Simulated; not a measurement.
In doubt: masses and optical values from hybrid runs of this build are listed as unsure, which bears on the screening that GW takes from such a start; one-shot GW on d or f shells is unsure, so the values of those runs are not to be relied on.

Rows from a G0W0 calculation on Cs2TlCoF6 (Fm-3m) (G0W0 on HSE06, plane waves, PAW; PAW set soft_1; 4×4×4 mesh, 1061 empty bands, screening to 180 eV, PAW set soft_1 files), in eV. Spin-orbit coupling is left out.

```
row                        k  band  start       Σx  Σc at the solution      Vxc
  A   (0.000, 0.250, -0.250)    c2  7.634  -22.114              -6.375  -29.725
  B  (0.250, -0.500, -0.250)    c2  7.912  -23.218              -6.468  -30.930
  C   (0.000, 0.250, -0.250)    v1  2.698  -22.825               1.384  -20.340
  D  (0.250, -0.500, -0.250)    c1  7.473  -21.743              -6.395  -29.377
  E   (0.000, 0.250, -0.250)    c1  7.355  -21.065              -6.285  -28.570
  F  (0.250, -0.500, -0.250)    v1  2.436  -22.219               0.971  -20.135
```

Q: Work out each quasiparticle level and how far it moved.

The quasiparticle equation reads E = start + Σx + Σc(E) − Vxc.

```
row  E (eV)  shift (eV)
  A   8.870      +1.236
  B   9.157      +1.245
  C   1.597      −1.101
  D   8.712      +1.239
  E   8.574      +1.219
  F   1.322      −1.113
```

Limits: not at the basis limit; no spin polarisation; d states lean on the start; no spin-orbit coupling.

Measured cost: 3.3 min on 1 × NVIDIA H100 80GB HBM3 (shared by up to 6 runs) with 2 threads of AMD EPYC 7R13 (Zen 3), shared host (G0W0, HSE06, Cs2TlCoF6, 10 atoms, k-mesh 4×4×4, cutoff 420 eV, 1061 empty bands, screening cutoff 180 eV, contour deformation).

[Paths, hosts, dates, memory and timing lines, banners, echoed tables and standing remarks are left out of the program output.]

[Logs are printed without paths, hosts, clocks, repeated set-up lines and the standing remarks that a program may print on its own settings, such as how far it seeks lower states.]

[Runs of the session that timed out or met a known fault of the program may be left out.]

[Cells called generated may have been cut or substituted from an entry of the Crystallography Open Database or the Materials Project.]

[Hosts, paths, dates, database ids (printed as entryN), source tags and the programs' standing remarks are cut or masked in the printed files.]
